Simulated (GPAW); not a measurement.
**N K ELNES/XANES of Ba2ZnN2 (I4/mmm) from DFT**

Aim: the near-edge shape at the N K edge of Ba2ZnN2 (I4/mmm), and what the core hole does to it.

Calculated with GPAW 26.7.0; X-ray absorption from dipole matrix elements to empty bands, plane-wave PAW LDA.

## 1. Set-up

Symmetry: I4/mmm, No. 139, tetragonal system. Conventional cell: a = 4.152 Å, b = 4.152 Å, c = 13.055 Å, α = 90.00°, β = 90.00°, γ = 90.00°. Nearest to Ba lie 5 N at 2.65 to 2.94 Å. Zn has 2 N at 1.84 Å nearest. N has 1 Zn at 1.84 Å and 5 Ba at 2.65 to 2.94 Å nearest. Farther neighbours and most contacts between anions are not listed.

## 2. The field without a hole

A plain self-consistent run shows whether there is a gap, which decides the set-up of the core-hole run.

scf.py reads:

```python
import numpy as np
from ase import Atoms
from ase.parallel import parprint, paropen
from gpaw import GPAW, PW, FermiDirac, Mixer, MixerDif, setup_paths
from gpaw.test import gen
setup_paths.insert(0, '.')
gen('N', name='nch1s', xcname='LDA', corehole=(1, 0, 0), write_xml=True)
from gpaw.mpi import world
world.barrier()

atoms = Atoms('Ba2ZnN2',
    cell=[[-2.076, 2.076, 6.5275],
     [2.076, -2.076, 6.5275],
     [2.076, 2.076, -6.5275]],
    scaled_positions=[[0.6557, 0.6557, 0],
     [0.3443, 0.3443, 0],
     [0, 0, 0],
     [0.8589, 0.8589, 0],
     [0.1411, 0.1411, 0]],
    pbc=True)
atoms.calc = calc = GPAW(legacy_gpaw=True, mode=PW(500), xc='LDA', setups={3: 'nch1s'},
    kpts={'size': (8, 8, 8), 'gamma': True}, occupations=FermiDirac(0.05),
    charge=0, mixer=Mixer(0.1, 5, 50), maxiter=150,
    convergence={'density': 0.0001}, txt='scf.txt')
energy = atoms.get_potential_energy() + calc.get_reference_energy()
ef = calc.get_fermi_level()
out = dict(energy=energy, fermi=ef, forces=atoms.get_forces().tolist())
parprint(f'all-electron energy {energy:.4f} eV, Fermi level {ef:.4f} eV')
ev = np.array([[calc.get_eigenvalues(k, s) for k in range(len(calc.get_ibz_k_points()))] for s in range(calc.get_number_of_spins())])
out['homo'], out['lumo'], out['counts'] = ev[ev < ef].max(), ev[ev > ef].min(), sorted(set((ev < ef).sum((0, 2)).tolist()))
out['filled'] = (ev[:, 0] < ef).sum(1).tolist()
import json
with paropen('out.json', 'w') as f:
    json.dump(out, f)
```

On the command line:

```console
> OMP_NUM_THREADS=1 mpirun -n 4 gpaw python scf.py
```

Numbers of over 12 decimals in the logs are rounded to 6 here.

Output:

```text
Input parameters:
  convergence: {density: 0.0001}
  kpts: {gamma: True,
         size: (8, 8, 8)}
  maxiter: 150
  mixer: {backend: pulay,
          beta: 0.1,
          method: separate,
          nmaxold: 5,
          weight: 50}
  mode: {ecut: 500.0,
         name: pw}
  occupations: {fixmagmom: False,
                name: fermi-dirac,
                width: 0.05}
  setups: {3: nch1s}

Initialize ...

[... PAW data sets ...]

Reference energy: -493945.197696  # eV

Spin-paired calculation

[... convergence settings ...]
Symmetries present (total): 8
  [... symmetry matrices ...]

512 k-points: 8 x 8 x 8 Monkhorst-Pack grid + [1/16,1/16,1/16]
59 k-points in the irreducible part of the Brillouin zone
       k-points in crystal coordinates                weights
   0:     0.00000000    0.00000000    0.00000000          1/512
   1:     0.12500000   -0.12500000    0.00000000          4/512
   2:     0.12500000   -0.12500000    0.12500000          4/512
   3:     0.12500000    0.00000000    0.00000000          8/512
   4:     0.12500000    0.12500000   -0.12500000          2/512
   5:     0.25000000   -0.25000000    0.00000000          4/512
   6:     0.25000000   -0.25000000    0.12500000          8/512
   7:     0.25000000   -0.25000000    0.25000000          4/512
   8:     0.25000000   -0.12500000    0.00000000         16/512
   9:     0.25000000   -0.12500000    0.12500000          8/512
          ...
  58:     0.50000000    0.50000000    0.50000000          1/512

Wave functions: Plane wave expansion
  Cutoff energy: 500.000 eV
  Number of coefficients (min, max): 2832, 2884
  Pulay-stress correction: 0.000000 eV/Ang^3 (de/decut=0.000000)
  Using FFTW library
  Wavefunction extrapolation:
    Improved wavefunction reuse through dual PAW basis

Occupation numbers: Fermi-Dirac:
  width: 0.0500  # eV

Eigensolver
   Davidson(niter=2)

Densities:
  Coarse grid: 40*40*40 grid
  Fine grid: 80*80*80 grid
  Total Charge: 0.000000

Density mixing:
  Method: separate
  Backend: pulay
  Linear mixing parameter: 0.1
  old densities: 5
  Width of damping distribution: 1.1
  Damping of long wavelength oscillations: 50

[... Hamiltonian set-up ...]
Number of atoms: 5
Number of atomic orbitals: 27
Number of bands in calculation: 27
Number of valence electrons: 42
Bands to converge: occupied

... initialized

Initializing position-dependent things.

Density initialized from atomic densities
Creating initial wave functions:
  27 bands from LCAO basis set

       N

       Ba

       Ba

       N

       Zn

Atomic positions and initial magnetic moments

Positions:
   0 Ba    -0.000000    0.000000    8.560163    ( 0.0000,  0.0000,  0.0000)
   1 Ba    -0.000000    0.000000    4.494836    ( 0.0000,  0.0000,  0.0000)
   2 Zn     0.000000    0.000000    0.000000    ( 0.0000,  0.0000,  0.0000)
   3 N     -0.000000    0.000000   11.212939    ( 0.0000,  0.0000,  0.0000)
   4 N      0.000000   -0.000000    1.842061    ( 0.0000,  0.0000,  0.0000)

Unit cell:
           periodic     x           y           z      points  spacing
  1. axis:    yes   -2.076000    2.076000    6.527500    40     0.0989
  2. axis:    yes    2.076000   -2.076000    6.527500    40     0.0989
  3. axis:    yes    2.076000    2.076000   -6.527500    40     0.0734

  Lengths:   7.157360   7.157360   7.157360
  Angles:  146.277974 146.277974  48.434063

Effective grid spacing dv^(1/3) = 0.1207

iter:   1   -31.076607
iter:   2   -27.987290   -0.58  -0.87
iter:   3   -26.346195   -0.68  -1.03
iter:   4   -26.219728   -1.61  -1.31
iter:   5   -26.135628   -1.65  -1.50
iter:   6   -26.154724   -1.92  -2.08
iter:   7   -26.136267c  -2.83  -2.11
iter:   8   -26.136123c  -3.04  -2.35
iter:   9   -26.134811c  -3.69  -2.65
iter:  10   -26.135256c  -3.77  -2.76
iter:  11   -26.134681c  -4.28  -2.86
iter:  12   -26.134672c  -4.83  -3.24
iter:  13   -26.134681c  -5.21  -3.42
iter:  14   -26.134658c  -5.21  -3.58
iter:  15   -26.134654c  -5.82  -3.85
iter:  16   -26.134652c  -6.56  -3.98
iter:  17   -26.134653c  -6.85  -4.18c
iter:  18   -26.134652c  -7.00  -4.32c
iter:  19   -26.134653c  -6.84  -4.36c
iter:  20   -26.134652c  -7.60c -4.39c

Converged after 20 iterations.

Dipole moment: (0.000000, -0.000000, 0.000000) |e|*Ang

Energy contributions relative to reference atoms: (reference = -493945.197696)

Kinetic:         +6.377519
Potential:       -0.466874
External:        +0.000000
XC:             -31.731553
Entropy (-ST):   -0.000239
Local:           -0.313625
SIC:             +0.000000
--------------------------
Free energy:    -26.134772
Extrapolated:   -26.134652

Showing only first 2 kpts
 Kpt  Band  Eigenvalues  Occupancy
  0    19      6.62614    1.97969
  0    20      6.62614    1.97969
  0    21      7.35331    0.00009
  0    22     10.15030    0.00000

  1    19      5.98372    2.00000
  1    20      6.44892    1.99941
  1    21      7.54583    0.00000
  1    22      8.52177    0.00000

Fermi level: 6.85512

Gap: 0.416 eV
Transition (v -> c):
  (s=0, k=0, n=20, [0.00, 0.00, 0.00]) -> (s=0, k=54, n=21, [0.50, 0.50, 0.00])
Direct/indirect transitions are different
Direct gap: 0.495 eV
Transition at: (s=0, k=54, n=20, [0.50, 0.50, 0.00])

Forces in eV/Ang:
  0 Ba   -0.00000   -0.00000    0.07694
  1 Ba   -0.00000   -0.00000   -0.07694
  2 Zn   -0.00000   -0.00000    0.00000
  3 N    -0.00000   -0.00000    0.57337
  4 N     0.00000    0.00000   -0.57337
Scalar-relativistic atomic LDA calculation for N (Nitrogen, Z=7)
Core hole in 1s state (1s occupation: 2.0)
300 radial gridpoints.
|------------------------------------------------|
|------------------------------------------------|
[... the atom generator's iteration count ...]

Energy contributions:
-------------------------
Kinetic:      +53.816217
XC:            -6.142385
Potential:   -101.727472
-------------------------
Total:        -54.053639

state      eigenvalue         ekin         rmax
-----------------------------------------------
1s^2.0 :   -14.019608    21.782698        0.149
2s^2.0 :    -0.676924     2.368146        1.016
2p^3.0 :    -0.265967     1.838177        0.965
-----------------------------------------------
(units: Bohr and Hartree)

Generating PAW setup
Kinetic energy of the core from tauc = 43.592016
Cutoffs:
rc(s)=1.140
rc(p)=1.000
rc(d)=1.090
rc(vbar)=1.120
rc(comp)=1.090
rc(nct)=1.140

Kinetic energy of the core states: 43.565395
Charge: 0.0
Core electrons: 2.0
Valence electrons: 5.0
Pseudo-core charge: 0.013034
Shape function alpha=8.417
Pseudo-electron charge 5.012684
state    eigenvalue         norm
--------------------------------
2s(2) :    -0.676924     1.071713
*s    :     0.323076
2p(3) :    -0.265967     0.952074
*p    :     0.734033
*d    :     0.000000
--------------------------------

Diagonalizing with gridspacing h=0.050

state   all-electron     PAW
-------------------------------
2s:      -0.676924    -0.677975
2p:      -0.265967    -0.268121
*d:                    0.048644
*f:                    0.076426
-------------------------------
all-electron energy -493971.3323 eV, Fermi level 6.8551 eV
```

Run time: 62 s. Hardware: 4 MPI ranks of Arm Neoverse V2, shared host; peak memory 0.28 GiB.

The mesh shows a gap of 0.42 eV, so the hole is first treated in a charged cell, without the excited electron.

## 3. Spectrum without a core hole, N atom 4

This cheap baseline ignores the attraction of the hole: it shows the absorber's empty states as they are in the ground state. The data set with a hole of occupation 0 only carries the core orbital.

The absorber has 1 Zn at 1.84 Å (terminal, site symmetry 4mm).

xas.py reads:

```python
import numpy as np
from ase import Atoms
from ase.parallel import parprint, paropen
from gpaw import GPAW, PW, FermiDirac, Mixer, MixerDif, setup_paths
from gpaw.test import gen
setup_paths.insert(0, '.')
gen('N', name='nch1s', xcname='LDA', corehole=(1, 0, 0), write_xml=True)
from gpaw.mpi import world
world.barrier()

atoms = Atoms('Ba2ZnN2',
    cell=[[-2.076, 2.076, 6.5275],
     [2.076, -2.076, 6.5275],
     [2.076, 2.076, -6.5275]],
    scaled_positions=[[0.6557, 0.6557, 0],
     [0.3443, 0.3443, 0],
     [0, 0, 0],
     [0.8589, 0.8589, 0],
     [0.1411, 0.1411, 0]],
    pbc=True)
atoms.calc = calc = GPAW(legacy_gpaw=True, mode=PW(500), xc='LDA', setups={3: 'nch1s'},
    kpts={'size': (8, 8, 8), 'gamma': True}, occupations=FermiDirac(0.02),
    charge=0, mixer=Mixer(0.1, 5, 50), maxiter=150,
    convergence={'density': 0.0001}, txt='scf.txt')
energy = atoms.get_potential_energy() + calc.get_reference_energy()
ef = calc.get_fermi_level()
out = dict(energy=energy, fermi=ef, forces=atoms.get_forces().tolist())
parprint(f'all-electron energy {energy:.4f} eV, Fermi level {ef:.4f} eV')
ev = np.array([[calc.get_eigenvalues(k, s) for k in range(len(calc.get_ibz_k_points()))] for s in range(calc.get_number_of_spins())])
out['homo'], out['lumo'], out['counts'] = ev[ev < ef].max(), ev[ev > ef].min(), sorted(set((ev < ef).sum((0, 2)).tolist()))
out['filled'] = (ev[:, 0] < ef).sum(1).tolist()

from ase.units import Ha
from gpaw.xas import dipole_matrix_elements
nb = int(calc.get_number_of_electrons() / 2) + 70
top, nb = nb, nb + 8 + nb // 12
nscf = calc.fixed_density(kpts={'size': (5, 5, 5), 'gamma': True}, nbands=nb,
    convergence={'bands': top, 'eigenstates': 1e-5}, maxiter=60, txt='nscf.txt')
cell = atoms.cell.array
ops = [cell.T @ U.T @ np.linalg.inv(cell.T) for U in nscf.wfs.kd.symmetry.op_scc]
filled = [21]  # bands filled in the ground state, by spin
E = np.arange(-25, 34, 0.1)
fwhm = np.interp(E, [4, 25], [0.9, 3.5])
Y, X, zero, highest = 0, 0, 1e9, 1e9
for spin in range(nscf.get_number_of_spins()):
    wfs = nscf.wfs
    A = dipole_matrix_elements(wfs.setups[3])
    eps = np.zeros((wfs.kd.nibzkpts, nb))
    d = np.zeros((3, A.shape[1], wfs.kd.nibzkpts, nb), complex)
    for kpt in wfs.kpt_u:
        if kpt.s == spin and 3 in kpt.P_ani:
            eps[kpt.k] = kpt.eps_n * Ha
            d[:, :, kpt.k] = (kpt.weight * wfs.nspins / 2) ** 0.5 * np.inner(A, kpt.P_ani[3])
    world.sum(eps)
    world.sum(d)
    T = np.einsum('amkn,bmkn->abkn', d, d.conj()).real
    T = sum(np.einsum('ai,ijkn,bj->abkn', R, T, R) for R in ops) / len(ops)
    empty = np.ones_like(eps, bool) & (np.arange(nb) >= filled[spin])
    zero, highest = min(zero, eps[empty].min()), min(highest, eps[:, top - 1].min())
    lines = [(eps, T, empty)] if spin == 0 else lines + [(eps, T, empty)]
for eps, T, empty in lines:
    f = np.einsum('aakn->akn', T).reshape(3, -1)
    x = eps.ravel() - zero
    w = np.interp(x, E, fwhm) / 2.35482
    g = np.exp(-0.5 * ((E[:, None] - x) / w) ** 2) / (w * (2 * np.pi) ** 0.5)
    Y = Y + (f * empty.ravel()) @ g.T
    X = X + (f * ~empty.ravel()) @ g.T
out.update(E=E.round(2).tolist(), xas=Y.tolist(), xes=X.tolist(), zero=zero, valid=highest - zero, nk=len(eps), nb=nb)
for i in range(0, len(E), 10):
    parprint(f'{E[i]:7.2f}', *(f'{v:10.3e}' for v in Y[:, i]))
import json
with paropen('out.json', 'w') as f:
    json.dump(out, f)
```

On the command line:

```console
> OMP_NUM_THREADS=1 mpirun -n 4 gpaw python xas.py
```

Output:

```text
Input parameters:
  convergence: {density: 0.0001}
  kpts: {gamma: True,
         size: (8, 8, 8)}
  maxiter: 150
  mixer: {backend: pulay,
          beta: 0.1,
          method: separate,
          nmaxold: 5,
          weight: 50}
  mode: {ecut: 500.0,
         name: pw}
  occupations: {fixmagmom: False,
                name: fermi-dirac,
                width: 0.02}
  setups: {3: nch1s}

Initialize ...

[...]
*p    :     0.734033
*d    :     0.000000
--------------------------------

Diagonalizing with gridspacing h=0.050

state   all-electron     PAW
-------------------------------
2s:      -0.676924    -0.677975
2p:      -0.265967    -0.268121
*d:                    0.048644
*f:                    0.076426
-------------------------------
all-electron energy -493971.3324 eV, Fermi level 6.8404 eV
[...]
32.00  9.560e-05  9.560e-05  9.800e-05
  33.00  9.096e-05  9.096e-05  8.852e-05
[key lines of the parts left out:]
Converged after 20 iterations.
Dipole moment: (0.000000, -0.000000, 0.000000) |e|*Ang
Free energy:    -26.134735
Fermi level: 6.84036
```

It took 99 s on 4 MPI ranks; peak memory 0.37 GiB.

The N K spectrum, N atom 4, no core hole (energy from the lowest empty level; intensity scaled to a mean of 1 over the first 20 eV; polarised curves are means over the symmetry-equivalent atoms):

| E (eV) | isotropic | ε ⊥ c | ε ∥ c |
| --- | --- | --- | --- |
| -2.0 | 0.00 | 0.00 | 0.00 |
| -1.0 | 0.00 | 0.00 | 0.00 |
| 0.0 | 0.27 | 0.29 | 0.22 |
| 1.0 | 0.72 | 0.67 | 0.82 |
| 2.0 | 1.22 | 0.92 | 1.83 |
| 3.0 | 1.29 | 1.15 | 1.57 |
| 4.0 | 1.36 | 1.47 | 1.15 |
| 5.0 | 1.39 | 1.64 | 0.88 |
| 6.0 | 1.63 | 1.85 | 1.20 |
| 7.0 | 1.67 | 1.90 | 1.22 |
| 8.0 | 1.59 | 1.39 | 1.99 |
| 9.0 | 0.81 | 0.61 | 1.22 |
| 10.0 | 0.52 | 0.52 | 0.54 |
| 11.0 | 0.45 | 0.45 | 0.45 |
| 12.0 | 0.48 | 0.42 | 0.61 |
| 13.0 | 0.58 | 0.47 | 0.78 |
| 14.0 | 0.72 | 0.60 | 0.96 |
| 15.0 | 0.96 | 0.86 | 1.16 |
| 16.0 | 1.18 | 1.20 | 1.13 |
| 17.0 | 1.21 | 1.34 | 0.95 |
| 18.0 | 0.96 | 1.06 | 0.78 |
| 19.0 | 0.69 | 0.68 | 0.69 |
| 20.0 | 0.57 | 0.51 | 0.70 |
| 21.0 | 0.57 | 0.46 | 0.78 |
| 22.0 | 0.57 | 0.43 | 0.83 |
| 23.0 | 0.55 | 0.43 | 0.79 |
| 24.0 | 0.55 | 0.47 | 0.70 |
| 25.0 | 0.58 | 0.57 | 0.61 |
| 26.0 | 0.64 | 0.69 | 0.55 |
| 27.0 | 0.68 | 0.76 | 0.53 |
| 28.0 | 0.68 | 0.75 | 0.55 |
| 29.0 | 0.66 | 0.70 | 0.58 |
| 30.0 | 0.63 | 0.64 | 0.61 |
| 31.0 | 0.60 | 0.60 | 0.61 |

Main maxima below 24 eV (height): 2.7 eV (1.32), 6.5 eV (1.76) and 16.6 eV (1.23). A K edge sees empty p states on the absorber.

The same matrix elements for filled bands give the N K emission of N atom 4 (ground-state approximation; energy from the lowest empty level, largest value 1):

| E (eV) | emission |
| --- | --- |
| -24.00 | 0.00 |
| -23.25 | 0.00 |
| -22.50 | 0.00 |
| -21.75 | 0.00 |
| -21.00 | 0.00 |
| -20.25 | 0.00 |
| -19.50 | 0.00 |
| -18.75 | 0.00 |
| -18.00 | 0.00 |
| -17.25 | 0.00 |
| -16.50 | 0.00 |
| -15.75 | 0.00 |
| -15.00 | 0.00 |
| -14.25 | 0.00 |
| -13.50 | 0.00 |
| -12.75 | 0.01 |
| -12.00 | 0.02 |
| -11.25 | 0.01 |
| -10.50 | 0.00 |
| -9.75 | 0.00 |
| -9.00 | 0.00 |
| -8.25 | 0.01 |
| -7.50 | 0.05 |
| -6.75 | 0.02 |
| -6.00 | 0.00 |
| -5.25 | 0.01 |
| -4.50 | 0.09 |
| -3.75 | 0.14 |
| -3.00 | 0.28 |
| -2.25 | 0.96 |
| -1.50 | 0.78 |
| -0.75 | 0.37 |
| 0.00 | 0.03 |
| 0.75 | 0.00 |
| 1.50 | 0.00 |
| 2.25 | 0.00 |
| 3.00 | 0.00 |

Emission maxima: -2.0 eV (1.00).

## 4. Supercell without a hole, the energy reference

The photon energy needs a difference of total energies, so the cell and mesh of the coming hole run are first run without a hole.

scf.py, as its differences from that of step 2:

```diff
@@ -10,14 +10,29 @@
 
-atoms = Atoms('Ba2ZnN2',
-    cell=[[-2.076, 2.076, 6.5275],
-     [2.076, -2.076, 6.5275],
-     [2.076, 2.076, -6.5275]],
-    scaled_positions=[[0.6557, 0.6557, 0],
-     [0.3443, 0.3443, 0],
+atoms = Atoms('Ba8Zn4N8',
+    cell=[[2.076, -2.076, -6.5275],
+     [0, -8.304, 0],
+     [-8.304, 0, 0]],
+    scaled_positions=[[0.6886, 0.32785, 0.67215],
+     [0.6886, 0.82785, 0.67215],
+     [0.6886, 0.32785, 0.17215],
+     [0.6886, 0.82785, 0.17215],
+     [0.3114, 0.17215, 0.82785],
+     [0.3114, 0.67215, 0.82785],
+     [0.3114, 0.17215, 0.32785],
+     [0.3114, 0.67215, 0.32785],
      [0, 0, 0],
-     [0.8589, 0.8589, 0],
-     [0.1411, 0.1411, 0]],
+     [0, 0.5, 0],
+     [0, 0, 0.5],
+     [0, 0.5, 0.5],
+     [0.2822, 0.42945, 0.57055],
+     [0.2822, 0.92945, 0.57055],
+     [0.2822, 0.42945, 0.07055],
+     [0.2822, 0.92945, 0.07055],
+     [0.7178, 0.07055, 0.92945],
+     [0.7178, 0.57055, 0.92945],
+     [0.7178, 0.07055, 0.42945],
+     [0.7178, 0.57055, 0.42945]],
     pbc=True)
-atoms.calc = calc = GPAW(legacy_gpaw=True, mode=PW(500), xc='LDA', setups={3: 'nch1s'},
-    kpts={'size': (8, 8, 8), 'gamma': True}, occupations=FermiDirac(0.05),
+atoms.calc = calc = GPAW(legacy_gpaw=True, mode=PW(500), xc='LDA', setups={12: 'nch1s'},
+    kpts={'size': (2, 2, 2), 'gamma': True}, occupations=FermiDirac(0.02),
     charge=0, mixer=Mixer(0.1, 5, 50), maxiter=150,
```

On the command line:

```console
> OMP_NUM_THREADS=1 mpirun -n 4 gpaw python scf.py
```

Output:

```text
Input parameters:
  convergence: {density: 0.0001}
  kpts: {gamma: True,
         size: (2, 2, 2)}
  maxiter: 150
  mixer: {backend: pulay,
          beta: 0.1,
          method: separate,
          nmaxold: 5,
          weight: 50}
  mode: {ecut: 500.0,
         name: pw}
  occupations: {fixmagmom: False,
                name: fermi-dirac,
                width: 0.02}
  setups: {12: nch1s}

Initialize ...

[...]
2s(2) :    -0.676924     1.071713
*s    :     0.323076
2p(3) :    -0.265967     0.952074
*p    :     0.734033
*d    :     0.000000
--------------------------------

Diagonalizing with gridspacing h=0.050

state   all-electron     PAW
-------------------------------
2s:      -0.676924    -0.677975
2p:      -0.265967    -0.268121
*d:                    0.048644
*f:                    0.076426
-------------------------------
all-electron energy -1975885.2949 eV, Fermi level 6.8377 eV
[key lines of the parts left out:]
Converged after 18 iterations.
Dipole moment: (0.000000, 0.000000, 0.000000) |e|*Ang
Free energy:   -104.504096
Fermi level: 6.83766
```

Wall time 66 s (4 MPI ranks); peak memory 0.36 GiB; 4.4 min of CPU time.

Reference energy: -1975885.295 eV with the cores included.

(Part 1 of 3 ends here.)

[Banner, clock and machine lines of the logs are left out without a mark of their own.]

[Logs are printed without paths, hosts, clocks, repeated set-up lines and the standing remarks that a program may print on its own settings, such as how far it seeks lower states.]

[Hosts, paths, dates, database ids (printed as entryN), source tags and the programs' standing remarks are cut or masked in the printed files.]

[Lists of maxima count a maximum above −3 eV only where it reaches 4 % of the highest in the window and stands out from its surroundings by 2 % of it (1.5 % where it reaches 55 %); shoulders and weaker maxima are passed over, and of the rest the first, up to two pre-edge ones and the few strongest are named.]
